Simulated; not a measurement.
# The (100) face of CsCl-type HfRu (6-atom slab): surface electronic structure

Wanted: the bands by layer, the work function or ionisation potential, and valence spectra of the (100) face of CsCl-type HfRu (6-atom slab). Spin–orbit coupling is left out of the bands unless a step names it.

Calculated with an electronic-structure code; DFT, PBEsol, plane-wave PAW, default files, scalar-relativistic, in the first sound run; inputs show where later runs differ.

### Step 1. The starting structure

The cell holds 6 atoms: 3 Hf and 3 Ru. Cell: a = 3.233 Å, b = 3.233 Å, c = 22.082 Å, α = 90.0°, β = 90.0°, γ = 90.0°. It derives from HfRu. How the cell was made: stoichiometric; faces unlike. Regions: L1, 1 atom (1 Hf); L2, 1 atom (1 Ru); L3, 1 atom (1 Hf); mid, 1 atom (1 Ru); rest, 2 atoms (1 Hf and 1 Ru). Vacuum lies along c.

Coordinates:

```cif
data_structure
_symmetry_space_group_name_H-M 'P 1'
_symmetry_Int_Tables_number 1
_cell_length_a 3.2330
_cell_length_b 3.2330
_cell_length_c 22.0825
_cell_angle_alpha 90.000
_cell_angle_beta 90.000
_cell_angle_gamma 90.000
_cell_volume 230.81
loop_
_atom_site_label
_atom_site_type_symbol
_atom_site_fract_x
_atom_site_fract_y
_atom_site_fract_z
_atom_site_occupancy
Hf1 Hf 0.00000 0.00000 0.67558 1
Ru2 Ru 0.50000 0.50000 0.60934 1
Hf3 Hf 0.00000 0.00000 0.53419 1
Ru4 Ru 0.50000 0.50000 0.46359 1
Hf5 Hf 0.00000 0.00000 0.39020 1
Ru6 Ru 0.50000 0.50000 0.31699 1
```

### Step 2. Bands by layer

The main run: bands along the zone's path, each state's share in the top and middle regions, the DOS and the planar potential.

Contents of input.yaml:

```yaml
crystal:
  lattice:
    - [3.233, 0.0, 0.0]
    - [0.0, 3.233, 0.0]
    - [0.0, 0.0, 22.0825]
  atoms:
    - { symbol: Hf, position: [1.0, 1.0, 0.6755841983] }
    - { symbol: Ru, position: [0.5, 0.5, 0.6093437895] }
    - { symbol: Hf, position: [1.0, 1.0, 0.5341884976] }
    - { symbol: Ru, position: [0.5, 0.5, 0.4635913495] }
    - { symbol: Hf, position: [1.0, 1.0, 0.390195856] }
    - { symbol: Ru, position: [0.5, 0.5, 0.316993094] }
kpoints:
  mp_grid: { grid: [12, 12, 1] }
scf:
  occupations: { method: fermi_dirac, width: 0.05 }
  n_extra_bands: 8
hamiltonian:
  xc: pbesol
  pseudopotentials: { kind: paw }
output:
  forces: true
  write_potential: true
  volumetric_format: []
  dos:
    projected: true
    de: 0.05
    e_range: [-30, 12]
    method: { smearing: { sigma: 0.15, scheme: gaussian } }
  eigenstates:
    kpoints:
      - [0.5, 0.5, 0.0]
      - [0.475, 0.475, 0.0]
      - [0.45, 0.45, 0.0]
      - [0.425, 0.425, 0.0]
      - [0.4, 0.4, 0.0]
      - [0.375, 0.375, 0.0]
      # [... 40 more points ...]
      - [0.5, 0.42857143, 0.0]
      - [0.5, 0.46428571, 0.0]
    e_range: [-8.0, 4.0]
    unfold:
      supercell_matrix: [[1, 0, 0], [0, 1, 0], [0, 0, 1]]
      layers:
        axis: 3
        edges: [0.135854, 0.426893, 0.426993, 0.571666, 0.571766, 0.856723]
efield:
  axis: 3
  dipole_correction: true
```

Run with:

```bash
$ dft run input.yaml --threads 8 --pin off --max-ram 20480MiB --backend cpu --events-out ev --progress --plain --runs-dir out
```

Numbers of over 12 decimals in the logs are rounded to 6 here.

What it wrote:

```text
scf.n_extra_bands = 8 over 63 filled bands (N_el = 126.0): the run solves 71 bands
Engine: dft, x86_64-unknown-linux-gnu
Pseudopotentials: kind: paw
Pseudopotential: Hf, paw, valence charge 26, recommended cutoff 420 eV (normal), Hf.paw
Pseudopotential: Ru, paw, valence charge 16, recommended cutoff 420 eV (normal), Ru.paw
Functional definition: PBEsol
  exchange = pbesol_x
  correlation = pbesol_c
Crystal: 6 atoms, lattice volume = 230.813 Å³
Basis set: ecut = 420 eV, 4513 PW (Γ), exchange–correlation on 48×48×300 points (8 copies of the dense FFT grid, shifted against one another)
Bands: 71, of which v1, the nominal top of the filled ones, is band 63 counted from 1 (62 counted from 0)
Symmetry: 8 space group operations
Space group: P4mm (ITA 99), of the structure as read, at distance tolerance 6.1e-5 Å
k-points: 28 of 144
Non-local potential: Hf, projectors of the file, l = 0: 3, l = 1: 2, l = 2: 2, l = 3: 3
Non-local potential: Ru, projectors of the file, l = 0: 3, l = 1: 2, l = 2: 2, l = 3: 1
PAW form: soft (Blöchl's): semilocal exchange-correlation on the pseudo side does not see the compensation charge
PAW frozen core: Hf, regenerated for the run's functional, and the local potential with it (the file was generated under x = pbe(κ = 0.804, μ = 0.219515), c = pbe(β = 0.066725))
PAW frozen core: Ru, regenerated for the run's functional, and the local potential with it (the file was generated under x = pbe(κ = 0.804, μ = 0.219515), c = pbe(β = 0.066725))
PAW one-centre angular grid: Hf, 590 points (default); XC on 64 Gauss nodes
PAW one-centre angular grid: Ru, 590 points (default); XC on 64 Gauss nodes
Initial density: superposition of atomic densities (neutral atoms: chi_scale 0, normalization atom), corrected by the library's trained network
Initial wavefunctions: pseudopotential atomic-orbital guess
Functional: x = pbesol(κ = 0.804, μ = 0.123457), c = pbesol(β = 0.046)
SCF iter   1: F=—  HF=-64243.642334 eV  |F-HF|=—  |Δ(HF+E_count)|=         —  Δρ=1.65e-2  dr2=5.51e0  ethr=1.77e-3  p=0.034 e·Å  D=2.63e-2 V/Å  ΔV_dip=-0.58 eV  dr2_dipole=3.60e0  V_vac-E_F(+/−)=3.92/4.50 eV  ⟨swp⟩=6.1  Hψ=6623  notcnv=0
efield: sawtooth ramp at fractional position 0.9463 (placed from the atoms, in the widest stretch of the axis that holds none; the zero of the levels goes with the place), width 0.1000; the density the first Hamiltonian is built on has a dipole p = 0.034 e·Å; the dipole correction subtracts the counter field D = 2.63e-2 V/Å, which shifts the + side's vacuum level by -0.58 eV against the − side's; the planar-averaged density in the ramp window peaks in size at 1.1e-4 e/Å³
preconditioner: auto → LDOS  [metal: Δε(μ)=0.004 eV  Ē_g=13.246 eV  σ=0.050 eV  W_gap=0.02  n_scr=60 (ndim 8)  ℏωp=23.9 eV  f_vac=0.499  D(μ)=5.56/eV (n_scr^D=34)  β→1.0]
SCF iter   2: F=—  HF=-64243.844194 eV  |F-HF|=—  |Δ(HF+E_count)|=   2.02e-1  Δρ=2.43e-2  dr2=3.03e0  ethr=1.77e-3  p=-0.005 e·Å  D=-4.04e-3 V/Å  ΔV_dip=0.09 eV  dr2_dipole=1.47e-3  V_vac-E_F(+/−)=4.05/3.96 eV  ⟨swp⟩=2.1  Hψ=3075  notcnv=0  defer=1
SCF iter   3: F=—  HF=-64243.581488 eV  |F-HF|=—  |Δ(HF+E_count)|=   2.63e-1  Δρ=1.10e-2  dr2=7.00e-1  ethr=1.77e-3  p=0.000 e·Å  D=1.65e-4 V/Å  ΔV_dip=-0.00 eV  dr2_dipole=1.04e-2  V_vac-E_F(+/−)=4.07/4.07 eV  ⟨swp⟩=2.0  Hψ=2527  notcnv=0  defer=1
SCF iter   4: F=—  HF=-64243.508679 eV  |F-HF|=—  |Δ(HF+E_count)|=   7.28e-2  Δρ=1.87e-3  dr2=2.21e-2  ethr=5.56e-4  p=-0.000 e·Å  D=-1.09e-4 V/Å  ΔV_dip=0.00 eV  dr2_dipole=2.12e-3  V_vac-E_F(+/−)=4.10/4.10 eV  ⟨swp⟩=2.6  Hψ=2705  notcnv=0  defer=1
SCF iter   5: F=—  HF=-64243.504625 eV  |F-HF|=—  |Δ(HF+E_count)|=   4.05e-3  Δρ=8.20e-4  dr2=3.46e-3  ethr=1.75e-5  p=-0.000 e·Å  D=-1.99e-5 V/Å  ΔV_dip=0.00 eV  dr2_dipole=2.73e-4  V_vac-E_F(+/−)=4.11/4.12 eV  ⟨swp⟩=2.0  Hψ=3480  notcnv=0  defer=1
SCF iter   6: F=—  HF=-64243.504769 eV  |F-HF|=—  |Δ(HF+E_count)|=   1.45e-4  Δρ=3.29e-4  dr2=6.82e-4  ethr=2.75e-6  p=-0.001 e·Å  D=-4.64e-4 V/Å  ΔV_dip=0.01 eV  dr2_dipole=1.03e-7  V_vac-E_F(+/−)=4.12/4.11 eV  ⟨swp⟩=2.0  Hψ=3488  notcnv=0  defer=1
SCF iter   7: F=—  HF=-64243.504760 eV  |F-HF|=—  |Δ(HF+E_count)|=   9.25e-6  Δρ=1.62e-4  dr2=1.83e-4  ethr=5.41e-7  p=-0.001 e·Å  D=-4.50e-4 V/Å  ΔV_dip=0.01 eV  dr2_dipole=1.21e-6  V_vac-E_F(+/−)=4.13/4.12 eV  ⟨swp⟩=2.4  Hψ=2503  notcnv=0  defer=1
SCF iter   8: F=—  HF=-64243.504741 eV  |F-HF|=—  |Δ(HF+E_count)|=   1.93e-5  Δρ=5.06e-5  dr2=1.47e-5  ethr=1.45e-7  p=-0.001 e·Å  D=-4.65e-4 V/Å  ΔV_dip=0.01 eV  dr2_dipole=4.76e-8  V_vac-E_F(+/−)=4.13/4.12 eV  ⟨swp⟩=2.9  Hψ=2653  notcnv=0  defer=1
SCF iter   9: F=—  HF=-64243.504750 eV  |F-HF|=—  |Δ(HF+E_count)|=   9.30e-6  Δρ=1.98e-5  dr2=2.54e-6  ethr=1.17e-8  p=-0.001 e·Å  D=-4.76e-4 V/Å  ΔV_dip=0.01 eV  dr2_dipole=3.41e-7  V_vac-E_F(+/−)=4.13/4.12 eV  ⟨swp⟩=2.7  Hψ=2752  notcnv=0  defer=1
SCF iter  10: F=—  HF=-64243.504751 eV  |F-HF|=—  |Δ(HF+E_count)|=   9.22e-7  Δρ=8.08e-6  dr2=3.18e-7  ethr=2.02e-9  p=-0.001 e·Å  D=-5.10e-4 V/Å  ΔV_dip=0.01 eV  dr2_dipole=4.05e-8  V_vac-E_F(+/−)=4.13/4.12 eV  ⟨swp⟩=2.1  Hψ=3024  notcnv=0  defer=1
SCF iter  11: F=-64243.504751 eV  HF=-64243.504751 eV  |F-HF|=2.92e-9  |Δ(HF+E_count)|=   3.40e-7  Δρ=3.55e-6  dr2=6.39e-8  ethr=7.94e-11  p=-0.001 e·Å  D=-5.40e-4 V/Å  ΔV_dip=0.01 eV  dr2_dipole=1.54e-8  V_vac-E_F(+/−)=4.13/4.12 eV  ⟨swp⟩=12.8  Hψ=17699  notcnv=0
WARN: efield: at this solve's end the planar-averaged density reaches 3.56e-5 e/Å³ inside the ramp window [0.9010, 0.0916] (bound 1e-5 e/Å³); the window's nearer edge stands 4.98 Å from this solve's nearest atom along the axis. Its work functions, free energy, forces, stress, dipole, levels and responses can be off, and this figure does not tell by how much. A short vacuum, a low `basis.ecutwfc` or `basis.ecutrho_ratio` and negative occupations (`scf.occupations.method`) can put density there. See the manual's quickstart, § The vacuum guard
SCF 1 converged in 11 iterations: F = -64243.504751 eV  dr2 = 6.39e-8
  greatest PAW one-centre occupation: 1.000 electrons in one spin orbital (limit 2), on the Ru atom at site 5 (counted from 0), in its partial waves of l = 0
NSCF: frozen V_eff on 48 k-points
efield: sawtooth ramp at fractional position 0.9463 (kept from the solve that this one continues, or follows in the run), width 0.1000; the density the first Hamiltonian is built on has a dipole p = -0.001 e·Å; the dipole correction subtracts the counter field D = -5.40e-4 V/Å, which shifts the + side's vacuum level by +0.01 eV against the − side's; the planar-averaged density in the ramp window peaks in size at 3.6e-5 e/Å³
WARN: The output density's exchange-correlation potential varies sharply where the density is thin. Do not read a vacuum level from v_tot or v_xc, or from such a field of the output density. On a cell that repeats whose density bears no net charge and no dipole along the vacuum's axis use v_es (v_loc + v_h of the components); under efield.dipole_correction with no amplitude use v_es + v_field, which holds any externa [...]
SCF converged after 11 iterations
Free energy (F): -64243.504751 eV
Harris-Foulkes:  -64243.504751 eV  (|F-HF|=2.92e-9)
Internal energy: -64243.474523 eV  (E = F + TS)
E sigma→0 (E₀):  -64243.489637 eV
Entropy (-TS):   -0.030228 eV (-5.038 meV/atom)
Fermi energy:    7.695972 eV
Dipole field:    D = -0.000695 V/Å  (p = -0.000887 e·Å, saw-weighted, corrected)
Work function:   Φ+ = 4.1347 eV   Φ− = 4.1202 eV
Levels:          The Fermi level and band energies are counted from a zero that moves with the ramp; work functions are not
Vacuum region:   at the solve's end the planar-averaged density reaches 3.56e-5 e/Å³ inside the ramp window [0.9010, 0.0916] (bound 1e-5 e/Å³)
--- Per-component energies (eV) ---
  E_band       = -1741.148538
  E_kinetic    = 2818.901220
  E_local      = -184326.317845  (includes V_loc(G=0)·N_el)
  E_nonlocal   = -2674.737372
  E_hartree    = 90185.028958
  E_xc         = -1459.396411
  E_vxc        = -1510.704660  (∫ρ·V_xc dr)
  E_paw        = -30624.802118  (= ΣΔE_a)
  E_vpaw       = 3581.568896  (= ΣTr[D̂ρ^β])
  E_aug_tail   = -0.000579  (compensation charges beyond the density's cutoff)
  E_efield     = 0.000000  (sawtooth field / dipole correction)
  E_vefield    = 0.020051  (∫n·V_field dr)
  E_ewald      = 61833.336462
  E_core_change = 4.513163  (= ΣΔE_core)
  E_smearing   = -0.030228  (= −TS)
  E_closure    = 0.000000  (closes the sum)
  Σ components = -64243.504751   (vs F -64243.504751, Δ=0.00e0)
--- Forces (eV/Å), atoms counted from 1 ---
  atom   1  Hf     0.00000000     0.00000000    -0.00845783
  atom   2  Ru     0.00000000     0.00000000     0.04339754
  atom   3  Hf    -0.00000000     0.00000000    -0.03162677
  atom   4  Ru    -0.00000000     0.00000000     0.01812973
  atom   5  Hf     0.00000000     0.00000000    -2.45241786
  atom   6  Ru     0.00000000     0.00000000     2.43085861
  max |Σ_I F_I| component: 1.17e-4 eV/Å
--- Band table (eV; the first three rows and the last of 28) ---
  k-point 0: bands = [... 59 lower, 6.4601, 7.1031, 7.2421, 7.2421, 7.5423, 7.7017, 7.8712, 8.4623, ... 4 higher]
  k-point 1: bands = [... 59 lower, 6.3473, 7.0973, 7.2644, 7.3273, 7.5466, 7.7684, 7.8631, 8.5773, ... 4 higher]
  k-point 2: bands = [... 59 lower, 6.1580, 6.8834, 7.2758, 7.4415, 7.5560, 7.9019, 8.1371, 8.8758, ... 4 higher]
  k-point 27: bands = [... 59 lower, 7.4558, 7.6191, 7.6191, 7.7951, 7.9257, 8.2337, 8.6999, 8.8343, ... 4 higher]
```

Elapsed: 9 s, on 8 threads of INTEL XEON PLATINUM 8581C at 2.30GHz (Emerald Rapids), shared host; peak memory 1.5 GiB; 68 s of CPU time.

This step gave:

```yaml
free_energy: -64243.5048 eV
energy_at_zero_smearing: -64243.4896 eV
smearing_term_ts: 0.03023 eV
fermi_energy: 7.696 eV
symmetry_operations: 8
zero_of_energy: Fermi level
share_of_occupied_states_in_no_projected_shell: 0.0058 of the occupied states in the window
dos_at_the_fermi_level: 4.047 states/eV/cell
work_function_upper_face: 4.132 eV
work_function_lower_face: 4.121 eV
```

A(k,E), total over k along the path and E. Zero: Fermi level.

Values in eV⁻¹, 12 rows by 16 columns, each cell a mean:
```
1.8 2.9 4.0 3.2 2.6 2.7 2.3 2.2 3.1 3.2 3.3 3.9 4.5 4.6 3.4 1.9
4.0 5.1 3.4 3.2 2.7 1.9 2.0 1.9 2.4 2.0 2.4 3.2 3.8 3.9 3.6 3.9
3.8 1.1 2.3 1.2 2.6 4.9 5.8 5.4 3.8 3.5 3.9 3.9 3.7 2.4 2.9 3.9
1.5 2.1 1.2 2.8 2.5 1.9 2.2 2.0 1.9 3.5 3.3 2.8 2.3 3.2 2.7 1.7
5.4 5.9 4.8 4.0 4.7 5.6 5.7 5.9 5.7 4.0 3.7 3.5 4.1 4.8 4.3 5.2
2.7 4.0 6.5 5.9 4.8 3.2 2.2 2.4 3.4 4.5 3.9 3.7 3.4 3.4 4.0 2.6
5.2 4.7 4.7 4.5 2.6 1.4 1.1 1.4 1.7 1.7 2.5 3.0 3.5 4.2 4.8 5.2
1.6 1.7 1.6 2.5 3.6 3.5 3.0 3.1 3.7 2.9 3.0 3.3 3.9 3.8 2.0 1.6
1.6 1.2 1.2 0.9 1.1 1.6 2.7 2.2 1.4 2.2 2.7 2.4 1.6 0.5 1.1 1.6
0.1 0.1 0.1 0.7 0.8 1.2 1.0 1.1 1.0 1.0 0.3 0.2 0.1 0.1 0.1 0.1
0.0 0.0 0.0 0.1 0.9 0.5 0.5 0.3 1.0 0.2 0.1 0.1 0.0 0.0 0.0 0.0
0.0 0.0 0.0 0.0 0.1 0.8 1.1 1.1 0.3 0.0 0.0 0.0 0.0 0.0 0.0 0.0
```
Columns: k along the path (Å⁻¹) from 0 to 3.32; rows upwards: E (eV) from -7.7 to 1.71.

A(k,E), top over k along the path and E. Zero: Fermi level.

Ten even steps from '_' (0.01 eV⁻¹) to '@' (4.49 eV⁻¹), each cell a mean:
```
__..--::==****====----====--::::....::..::::--==----::--..__
____::++==--..____....______..::..--====--::::::::--++::____
..::--++##++++==::____......__..--::....::::------++--::....
--====..__..::--++--..______..::____..::----==++++--::::----
++::____________..==**======++==----::::::::::....::::--==++
....__________________::::::________..::::::::....______....
____..____________________________............____::::..____
====::::........::::::......::::::..............::::------==
::--++::........::--**@@@@@@%%++==--------::::::::..__::--::
____::==--::::::==**--......::++==::::....::::..__..::....__
__....--****++++--..____________::++==--::::::::------::..__
####**++++**==::..____________....__::--============++**####
::::----==++++==::::::..........__....__....::::--++==--::::
______......::==++::..::::::..::::..::----------==--..______
........______..::====------==++++==--........----::::......
::::........__..____..------::____..::----==--..______..::::
____________..__..______________........____________________
______________..__....______....__..________________________
________________..____......________________________________
__________________..________________________________________
____________________..______..______________________________
______________________......________________________________
```
Columns: k along the path (Å⁻¹) from 0 to 3.32; rows upwards: E (eV) from -7.7 to 1.71.

A(k,E), middle over k along the path and E. Zero: Fermi level.

Ten even steps from '0' (0.01 eV⁻¹) to '9' (4.26 eV⁻¹), each cell a mean:
```
000234334323322332211123221000
113321000110001222233222211211
233211000000000011112223443322
531000000000000100111112112345
520000000010001001122221000135
031000000001110001122222222110
003000000001210001111110011110
212422112468887542121111122322
233321246664345565432222321122
112364453210001322333343123211
445669732100000013322222344444
654332431000000110233444434556
222345434321111112101112454222
001221234333333443223344432100
222100001343334322122113322222
111112000012221001233331000111
000000100000000010110000000000
000000010000000001000000000000
000000001000000010000000000000
000000001100000110000000000000
000000000010001100000000000000
000000000001210000000000000000
```
Columns: k along the path (Å⁻¹) from 0 to 3.32; rows upwards: E (eV) from -7.7 to 1.71.

A(k,E), bottom over k along the path and E. Zero: Fermi level.

Values in eV⁻¹, 12 rows by 16 columns, each cell a mean:
```
1.28 0.62 0.73 0.37 0.38 0.50 0.34 0.43 0.90 0.78 0.89 1.61 1.83 2.10 1.27 1.31
1.35 2.03 0.65 0.76 0.92 1.14 1.10 1.12 0.97 0.59 0.62 0.54 0.67 0.63 1.11 1.29
0.59 0.62 2.00 0.90 1.47 2.66 3.71 3.13 2.21 2.00 1.87 1.70 1.40 0.82 1.03 0.60
0.39 0.66 0.76 2.29 1.96 1.06 0.57 0.87 1.35 2.23 1.95 1.59 1.30 1.45 0.84 0.42
2.70 2.78 2.96 2.40 1.51 0.73 0.40 0.55 1.36 0.89 1.16 1.40 2.15 2.73 2.40 2.67
1.05 1.11 1.19 1.20 1.53 1.76 1.58 1.60 1.11 1.33 1.30 1.28 1.09 0.93 1.23 1.03
0.89 0.76 0.60 0.38 0.43 0.39 0.57 0.56 0.61 0.39 0.34 0.38 0.43 0.61 0.75 0.89
0.26 0.27 0.29 0.51 0.43 0.58 0.54 0.53 0.51 0.45 0.69 0.82 0.74 0.45 0.30 0.26
0.13 0.09 0.11 0.18 0.33 0.20 0.37 0.29 0.26 0.50 0.30 0.16 0.10 0.04 0.07 0.13
0.02 0.02 0.02 0.08 0.19 0.44 0.36 0.42 0.35 0.11 0.03 0.02 0.02 0.01 0.01 0.02
0.01 0.01 0.01 0.01 0.10 0.08 0.16 0.10 0.12 0.03 0.01 0.01 0.01 0.01 0.01 0.01
0.01 0.01 0.01 0.01 0.01 0.10 0.14 0.13 0.03 0.01 0.01 0.01 0.01 0.01 0.01 0.01
```
Columns: k along the path (Å⁻¹) from 0 to 3.32; rows upwards: E (eV) from -7.7 to 1.71.

[end of part 1 of 3]

[Logs are printed without paths, hosts, clocks, repeated set-up lines and the standing remarks that a program may print on its own settings, such as how far it seeks lower states.]

[Hosts, paths, dates, database ids (printed as entryN), source tags and the programs' standing remarks are cut or masked in the printed files.]

[Maps of the electrostatic potential energy from the program leave out the sawtooth potential of an applied field or a dipole correction, so their vacuum need not be flat; work functions include it.]
